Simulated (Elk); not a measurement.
**KI (Fm-3m): optical spectra by all-electron TDDFT kernels and BSE**

Wanted: ε₂ and ε(0) of KI (Fm-3m) at five levels, with cost.

Calculated with Elk 11.2.3 (patched build); PBE with a scissors shift, linear response and BSE, all-electron APW+lo.

**1. Starting point**

Symmetry: Fm-3m, No. 225, cubic system. The conventional cell has a = 7.066 Å, b = 7.066 Å, c = 7.066 Å, α = 90.00°, β = 90.00°, γ = 90.00°. Nearest to K lie 6 I at 3.53 Å. Nearest to I lie 6 K at 3.53 Å. Farther neighbours and most contacts between anions are not listed.

The cell and positions come from the Crystallography Open Database and are kept as given unless a step says otherwise. Spin-orbit coupling is left out unless a step names it.

**2. Ground state**

The input, elk.in:

```
tasks
  0

xctype
  20

rgkmax
  8.5

gmaxvr
  18.0

lmaxapw
  10

lmaxo
  8

nxlo
  2

lorbcnd
  .true.

autolinengy
  .true.

tshift
  .false.

ngridk
  6 6 6

swidth
  0.0005

maxscl
  80

sppath
  './'

avec
  0.0000000000 6.6759772099 6.6759772099
  6.6759772099 0.0000000000 6.6759772099
  6.6759772099 6.6759772099 -0.0000000000

atoms
  2
  'K.in'
  1
  0.0000000000 0.0000000000 0.0000000000
  'I.in'
  1
  0.5000000000 0.5000000000 0.5000000000
```

Launch:

```
$ OMP_NUM_THREADS=16 elk > log
```

Numbers of over 12 decimals in the logs are rounded to 6 here.

What it wrote:

```text
┌─────────────────────────┐
│ Elk code version 11.2.3 │
└─────────────────────────┘

All units are atomic (Hartree, Bohr, etc.)

┌─────────────────────────────────────────────────┐
│ Ground-state run starting from atomic densities │
└─────────────────────────────────────────────────┘

Lattice vectors :
   0.000000000       6.675977210       6.675977210
   6.675977210       0.000000000       6.675977210
   6.675977210       6.675977210      -0.000000000

Reciprocal lattice vectors :
 -0.4705816924      0.4705816924      0.4705816924
  0.4705816924     -0.4705816924      0.4705816924
  0.4705816924      0.4705816924     -0.4705816924

Unit cell volume      :    595.0788732
Brillouin zone volume :   0.4168358593

Muffin-tin inner radius fraction :   0.1000000000E-01

Nuclei treated as point charges

Species : 1 (K)
 parameters loaded from : K.in
 name : potassium
 nuclear charge    :   -19.00000000
 electronic charge :    19.00000000
 atomic mass :    71271.84090
 muffin-tin radius :    2.400000000
 number of radial points in muffin-tin :    993
 inner part over the whole radius :   0.9891652203E-02
 number on inner part of muffin-tin    :    697
 approximate nuclear radius :   0.6514746337E-04
 number of mesh points to nuclear radius :    319
 atomic positions (lattice), magnetic fields (Cartesian) :
  1 :   0.00000000  0.00000000  0.00000000    0.00000000  0.00000000  0.00000000

Species : 2 (I)
 parameters loaded from : I.in
 name : iodine
 nuclear charge    :   -53.00000000
 electronic charge :    53.00000000
 atomic mass :    231332.6972
 muffin-tin radius :    2.600000000
 number of radial points in muffin-tin :   1193
 inner part over the whole radius :   0.9964907323E-02
 number on inner part of muffin-tin    :    851
 approximate nuclear radius :   0.9002358621E-04
 number of mesh points to nuclear radius :    431
 atomic positions (lattice), magnetic fields (Cartesian) :
  1 :   0.50000000  0.50000000  0.50000000    0.00000000  0.00000000  0.00000000

Total number of atoms per unit cell :    2
Total muffin-tin volume :    131.5280124
 ratio of muffin-tin to unit cell volume :   0.2210261839

Spin treatment :
 spin-unpolarised

Number of Bravais lattice symmetries :   48
Number of crystal symmetries         :   48
Crystal has inversion symmetry
Real symmetric eigensolver will be used

k-point grid :      6     6     6
k-point offset :    0.000000000       0.000000000       0.000000000
k-point set is reduced with full crystal symmetry group
Total number of k-points :       16

Muffin-tin radius times maximum |G+k| :    8.500000000
 using average radius
Maximum |G+k| for APW functions       :    3.400000000
Maximum (1/2)|G+k|²                   :    5.780000000
Maximum |G| for potential and density :    18.00000000
Constant for pseudocharge density :   12
 order of it for each species :   19  19
[...]
sum of occupied eigenvalues :     -4697.2128630054
 electron kinetic            :      8152.2343655090
 core electron kinetic       :      7927.6128181753
 Coulomb                     :     -15658.791839689
 Coulomb potential           :     -12561.299599845
 nuclear-nuclear             :     -626.45266299799
 electron-nuclear            :     -17511.091489846
 Hartree                     :      2478.7523131551
 Madelung                    :     -9378.1420397664
 xc potential                :     -288.14762866903
 exchange                    :     -211.55736982558
 correlation                 :     -3.613796
 electron entropic           :    -0.10245114209163E-11
 total energy                :     -7721.7286396635

Difference between fixed linearisation and Fermi energies (dlefe) :  -0.2041146047

Density of states at Fermi energy :   0.1998986980E-06
 (states/Hartree/unit cell)

Estimated indirect band gap :   0.1511068327
 from k-point 1 to k-point 1
Estimated direct band gap   :   0.1511068327
 at k-point 1

Charges :
 core                        :    46.00000000
 valence                     :    26.00000000
 interstitial                :    3.420559709
 muffin-tins (core leakage)
  species : 1 (K)
   atom 1                    :    17.55365296     ( -0.1030901373E-06)
  species : 2 (I)
   atom 1                    :    51.02578733     (  0.2010888181E-03)
 total in muffin-tins        :    68.57944029
 total calculated charge     :    71.99979354
 total charge                :    72.00000000
 error                       :   0.2064552645E-03

[... loops left out ...]

┌──────────────────┐
│ Loop number : 15 │
└──────────────────┘

Energies :
 Fermi                       :     0.22237186638820E-01
 sum of occupied eigenvalues :     -4689.6051327112
 electron kinetic            :      8151.8461134033
 core electron kinetic       :      7926.9736763616
 Coulomb                     :     -15657.996919273
 Coulomb potential           :     -12560.967225062
 nuclear-nuclear             :     -626.45266299799
 electron-nuclear            :     -17509.551564738
 Hartree                     :      2478.0073084621
 Madelung                    :     -9377.5133067423
 xc potential                :     -280.48402105205
 exchange                    :     -211.54062574149
 correlation                 :     -3.614038
 electron entropic           :    -0.10248541208205E-11
 total energy                :     -7721.3054692257

Difference between fixed linearisation and Fermi energies (dlefe) :  -0.1308886034

Density of states at Fermi energy :   0.1998986116E-06
 (states/Hartree/unit cell)

Estimated indirect band gap :   0.1458755794
 from k-point 1 to k-point 1
Estimated direct band gap   :   0.1458755794
 at k-point 1

Charges :
 core                        :    46.00000000
 valence                     :    26.00000000
 interstitial                :    3.425923624
 muffin-tins (core leakage)
  species : 1 (K)
   atom 1                    :    17.58483785     ( -0.1019206213E-06)
  species : 2 (I)
   atom 1                    :    50.98923853     (  0.2009493519E-03)
 total in muffin-tins        :    68.57407638
 total calculated charge     :    71.99979303
 total charge                :    72.00000000
 error                       :   0.2069693654E-03

┌──────────────────────────────┐
│ Self-consistent loop stopped │
└──────────────────────────────┘

Warning : core states of species 2 leak from the muffin-tin :   0.2009493519E-03

Wrote STATE.OUT
```

Wall time 11 s (16 threads of Arm Neoverse V1, shared host); peak memory 0.46 GiB.

Gap 3.97 eV, least direct gap 3.97 eV on this mesh.

**3. TB09 potential**

The TB09 potential is fitted to give wider gaps than a GGA at the cost of a density functional; the difference of the two least direct gaps sets the scissors shift.

Edit elk.in of step 2 so:

```diff
@@ -4,3 +4,3 @@
 xctype
-  20
+  100 208 12
 
@@ -18,9 +18,3 @@
 
-nxlo
-  2
-
 lorbcnd
-  .true.
-
-autolinengy
   .true.
@@ -37,3 +31,12 @@
 maxscl
-  80
+  35
+
+mixtype
+  3
+
+epspot
+  1.e-5
+
+epsengy
+  1.0
```

Launch:

```
$ OMP_NUM_THREADS=16 elk > log
```

What it wrote:

```text
┌─────────────────────────┐
│ Elk code version 11.2.3 │
└─────────────────────────┘

All units are atomic (Hartree, Bohr, etc.)

┌─────────────────────────────────────────────────┐
│ Ground-state run starting from atomic densities │
└─────────────────────────────────────────────────┘

Lattice vectors :
   0.000000000       6.675977210       6.675977210
   6.675977210       0.000000000       6.675977210
   6.675977210       6.675977210      -0.000000000

Reciprocal lattice vectors :
 -0.4705816924      0.4705816924      0.4705816924
[...]
muffin-tins (core leakage)
  species : 1 (K)
   atom 1                    :    17.64455484     ( -0.1118885411E-06)
  species : 2 (I)
   atom 1                    :    51.11413099     (  0.1927315451E-03)
 total in muffin-tins        :    68.75868583
 total calculated charge     :    71.99980090
 total charge                :    72.00000000
 error                       :   0.1990982699E-03

Tran-Blaha '09 constant c :    1.299383311

┌──────────────────────────────┐
│ Self-consistent loop stopped │
└──────────────────────────────┘

Warning : core states of species 2 leak from the muffin-tin :   0.1927315451E-03

Wrote STATE.OUT
[key lines of the parts left out:]
total energy                :     -7505.8276604715
```

Elapsed: 43 s, on 16 threads; peak memory 0.62 GiB.

Gap 5.88 eV, least direct gap 5.88 eV on this mesh. The potential's own target was not met, but the gap had settled. The shift taken is 1.908 eV.

**4. Shifted mesh for spectra**

Spectra converge faster on a mesh shifted off the symmetry points, so the states are solved again there.

Edit elk.in of step 3 so:

```diff
@@ -4,3 +4,3 @@
 xctype
-  100 208 12
+  20
 
@@ -18,3 +18,9 @@
 
+nxlo
+  2
+
 lorbcnd
+  .true.
+
+autolinengy
   .true.
@@ -24,4 +30,7 @@
 
+spinorb
+  .true.
+
 ngridk
-  6 6 6
+  4 4 4
 
@@ -31,12 +40,9 @@
 maxscl
-  35
+  80
 
-mixtype
-  3
+vkloff
+  0.05 0.15 0.25
 
-epspot
-  1.e-5
-
-epsengy
-  1.0
+nempty
+  10
```

Launch:

```
$ OMP_NUM_THREADS=16 elk > log
```

What it wrote:

```text
┌─────────────────────────┐
│ Elk code version 11.2.3 │
└─────────────────────────┘

All units are atomic (Hartree, Bohr, etc.)

┌─────────────────────────────────────────────────┐
│ Ground-state run starting from atomic densities │
└─────────────────────────────────────────────────┘

Lattice vectors :
   0.000000000       6.675977210       6.675977210
   6.675977210       0.000000000       6.675977210
   6.675977210       6.675977210      -0.000000000

Reciprocal lattice vectors :
 -0.4705816924      0.4705816924      0.4705816924
[...]
muffin-tins
  species : 1 (K)
   atom 1                    :   0.1355939925E-26 -0.5188140893E-26  0.6178084300E-26
  species : 2 (I)
   atom 1                    :   0.4723149226E-25  0.3689677203E-26  0.3385916720E-25
 total in muffin-tins        :   0.4858743218E-25 -0.1498463690E-26  0.4003725150E-25
 total moment                :   0.4002918136E-25  0.1467364149E-25  0.4393994483E-25

┌──────────────────────────────┐
│ Self-consistent loop stopped │
└──────────────────────────────┘

Warning : core states of species 2 leak from the muffin-tin :   0.2009001789E-03

Wrote STATE.OUT
[key lines of the parts left out:]
total energy                :     -7721.3077009896
```

Wall time 56 s (16 threads); peak memory 0.82 GiB; 11 min of CPU time.

Gap 3.75 eV, least direct gap 3.75 eV on this mesh.

**5. Independent particles**

The simplest spectrum: a sum over transitions, no local fields.

Edit elk.in of step 4 so:

```diff
@@ -1,3 +1,4 @@
 tasks
-  0
+  120
+  121
 
@@ -36,8 +37,2 @@
 
-swidth
-  0.0005
-
-maxscl
-  80
-
 vkloff
@@ -47,2 +42,20 @@
   10
+
+swidth
+  0.00551
+
+scissor
+  0.07013
+
+gmaxrf
+  2.5
+
+wplot
+  297 100 0
+  0.0 0.5467
+
+optcomp
+  1 1
+  2 2
+  3 3
```

Launch:

```
$ OMP_NUM_THREADS=16 elk > log
```

What it wrote:

```text
┌─────────────────────────────────┐
│ Elk code version 11.2.3 started │
└─────────────────────────────────┘

Info(readinput): the functional depends on the density's gradient
 muffin-tin radial points multiplied by    2.00000
 (not where nrmtscf is given)

┌────────────────────┐
│ Current task : 120 │
└────────────────────┘

Warning(chksvso): spin-orbit splittings by the second variation are low [figures from our tests cut]: local-orbitals by j (lorbdm 7 and 8, zora) mend levels alone

Warning(init1): few empty states an atom for a second variation :    10.00000000
[...]
Warning(chksvso): spin-orbit splittings by the second variation are low [figures from our tests cut]: local-orbitals by j (lorbdm 7 and 8, zora) mend levels alone

Warning(init1): few empty states an atom for a second variation :    10.00000000
 they are its basis, with spin, DFT+U, afieldc (12 by default), in Hartree-Fock and RDMFT; 30 and more for pressures
Info(dielectric): 1 of 64 k-points
Info(dielectric): 9 of 64 k-points
[... further progress lines ...]

Info(dielectric):
 dielectric tensor written to EPSILON_ij.OUT
 optical conductivity written to SIGMA_ij.OUT
 for components
  i = 1, j = 1
  i = 2, j = 2
  i = 3, j = 3

┌──────────────────┐
│ Elk code stopped │
└──────────────────┘
```

Wall time 5.2 s (16 threads); peak memory 0.52 GiB; 42 s of CPU time.

ε(0) = 2.77, tallest peak 5.02 at 7.86 eV.

**6. RPA with local fields**

Local fields come in through the Hartree kernel.

Edit elk.in of step 5 so:

```diff
@@ -1,4 +1,3 @@
 tasks
-  120
-  121
+  320
 
@@ -50,3 +49,3 @@
 gmaxrf
-  2.5
+  1.5
 
@@ -60,2 +59,5 @@
   3 3
+
+fxctype
+  1
```

Launch:

```
$ OMP_NUM_THREADS=16 elk > log
```

What it wrote:

```text
┌─────────────────────────────────┐
│ Elk code version 11.2.3 started │
└─────────────────────────────────┘

Info(readinput): the functional depends on the density's gradient
 muffin-tin radial points multiplied by    2.00000
 (not where nrmtscf is given)

┌────────────────────┐
│ Current task : 320 │
└────────────────────┘

Warning(chksvso): spin-orbit splittings by the second variation are low [figures from our tests cut]: local-orbitals by j (lorbdm 7 and 8, zora) mend levels alone

Warning(init1): few empty states an atom for a second variation :    10.00000000
[...]
Info(tddftlr): 1 of 64 k-points
Info(tddftlr): 13 of 64 k-points
[... further progress lines ...]

Info(tddftlr):
 Dielectric tensor written to EPSILON_TDDFT_ij.OUT
 Inverse written to EPSINV_TDDFT_ij.OUT
 Macroscopic part written to EPSM_TDDFT_ij.OUT
 for components
  i = 1, j = 1
  i = 2, j = 2
  i = 3, j = 3

 Faraday angle parameters Δδ and Δβ written to FARADAY.OUT
 MOKE Kerr angle written to KERR_TDDFT.OUT
 Magnetic linear dichroism (MLD) spectrum written to MLD.OUT

 Note that the q-vector is zero and therefore the head of the
 tensor is a 3 × 3 matrix and the wings are 3 × ngrf matrices

┌──────────────────┐
│ Elk code stopped │
└──────────────────┘
```

Wall time 11 s (16 threads); peak memory 0.8 GiB.

ε(0) = 2.38, tallest peak 3.38 at 7.91 eV.

**7. Bootstrap kernel**

The bootstrap kernel is long-ranged and tied to the screening, and can bind an exciton.

Edit elk.in of step 6 so:

```diff
@@ -61,3 +61,3 @@
 fxctype
-  1
+  210
```

Launch:

```
$ OMP_NUM_THREADS=16 elk > log
```

What it wrote:

```text
┌─────────────────────────────────┐
│ Elk code version 11.2.3 started │
└─────────────────────────────────┘

Info(readinput): the functional depends on the density's gradient
 muffin-tin radial points multiplied by    2.00000
 (not where nrmtscf is given)

┌────────────────────┐
│ Current task : 320 │
└────────────────────┘

Warning(chksvso): spin-orbit splittings by the second variation are low [figures from our tests cut]: local-orbitals by j (lorbdm 7 and 8, zora) mend levels alone

Warning(init1): few empty states an atom for a second variation :    10.00000000
[...]
Info(tddftlr): done 10 bootstrap iterations
 head of matrix v⁻¹⸍² f_xc v⁻¹⸍² :   0.2580752361
  multiplied by -4π gives α :   -3.243069063

Info(tddftlr):
 Dielectric tensor written to EPSILON_TDDFT_ij.OUT
 Inverse written to EPSINV_TDDFT_ij.OUT
 Macroscopic part written to EPSM_TDDFT_ij.OUT
 for components
  i = 1, j = 1
  i = 2, j = 2
  i = 3, j = 3

 Faraday angle parameters Δδ and Δβ written to FARADAY.OUT
 MOKE Kerr angle written to KERR_TDDFT.OUT
 Magnetic linear dichroism (MLD) spectrum written to MLD.OUT

 Note that the q-vector is zero and therefore the head of the
 tensor is a 3 × 3 matrix and the wings are 3 × ngrf matrices

┌──────────────────┐
│ Elk code stopped │
└──────────────────┘
```

It took 11 s on 16 threads; peak memory 0.8 GiB; 2.4 min of CPU time.

ε(0) = 2.78, tallest peak 5.31 at 6.96 eV.

**8. Adiabatic LDA kernel**

A local kernel lacks the 1/q² term that binds excitons in a solid.

Edit elk.in of step 7 so:

```diff
@@ -61,3 +61,3 @@
 fxctype
-  210
+  3
```

Launch:

```
$ OMP_NUM_THREADS=16 elk > log
```

What it wrote:

```text
┌─────────────────────────────────┐
│ Elk code version 11.2.3 started │
└─────────────────────────────────┘

Info(readinput): the functional depends on the density's gradient
 muffin-tin radial points multiplied by    2.00000
 (not where nrmtscf is given)

┌────────────────────┐
│ Current task : 320 │
└────────────────────┘

Warning(chksvso): spin-orbit splittings by the second variation are low [figures from our tests cut]: local-orbitals by j (lorbdm 7 and 8, zora) mend levels alone

Warning(init1): few empty states an atom for a second variation :    10.00000000
[...]
Info(tddftlr): 1 of 64 k-points
Info(tddftlr): 2 of 64 k-points
[... further progress lines ...]

Info(tddftlr):
 Dielectric tensor written to EPSILON_TDDFT_ij.OUT
 Inverse written to EPSINV_TDDFT_ij.OUT
 Macroscopic part written to EPSM_TDDFT_ij.OUT
 for components
  i = 1, j = 1
  i = 2, j = 2
  i = 3, j = 3

 Faraday angle parameters Δδ and Δβ written to FARADAY.OUT
 MOKE Kerr angle written to KERR_TDDFT.OUT
 Magnetic linear dichroism (MLD) spectrum written to MLD.OUT

 Note that the q-vector is zero and therefore the head of the
 tensor is a 3 × 3 matrix and the wings are 3 × ngrf matrices

┌──────────────────┐
│ Elk code stopped │
└──────────────────┘
```

It took 15 s on 16 threads; peak memory 0.8 GiB; 2.4 min of CPU time.

ε(0) = 2.47, tallest peak 3.66 at 10.67 eV.

**9. Inverse dielectric matrix**

The static inverse dielectric matrix screens the electron-hole attraction in the next steps.

Edit elk.in of step 8 so:

```diff
@@ -1,3 +1,3 @@
 tasks
-  320
+  180
 
@@ -49,3 +49,3 @@
 gmaxrf
-  1.5
+  2.5
 
@@ -59,5 +59,2 @@
   3 3
-
-fxctype
-  3
```

Launch:

```
$ OMP_NUM_THREADS=16 elk > log
```

What it wrote:

```text
┌─────────────────────────────────┐
│ Elk code version 11.2.3 started │
└─────────────────────────────────┘

Info(readinput): the functional depends on the density's gradient
 muffin-tin radial points multiplied by    2.00000
 (not where nrmtscf is given)

┌────────────────────┐
│ Current task : 180 │
└────────────────────┘

Warning(chksvso): spin-orbit splittings by the second variation are low [figures from our tests cut]: local-orbitals by j (lorbdm 7 and 8, zora) mend levels alone

Warning(init1): few empty states an atom for a second variation :    10.00000000
 they are its basis, with spin, DFT+U, afieldc (12 by default), in Hartree-Fock and RDMFT; 30 and more for pressures

Info(epsinv): 1 of 8 q-points
Info(epsinv): 2 of 8 q-points
[... further progress lines ...]

Info(writeepsinv):
 inverse RPA dielectric function, ϵ⁻¹(G,G',q,w), written to EPSINV.OUT

┌──────────────────┐
│ Elk code stopped │
└──────────────────┘
```

The job ended after 2.5 min (16 threads; peak memory 0.8 GiB; 38 min of CPU time).

[end of part 1 of 2]

[Paths, hosts, dates, memory and timing lines, banners, echoed tables and standing remarks are left out of the program output.]

[Logs are printed without paths, hosts, clocks, repeated set-up lines and the standing remarks that a program may print on its own settings, such as how far it seeks lower states.]

[Runs of the session that timed out or met a known fault of the program may be left out.]

[Hosts, paths, dates, database ids (printed as entryN), source tags and the programs' standing remarks are cut or masked in the printed files.]
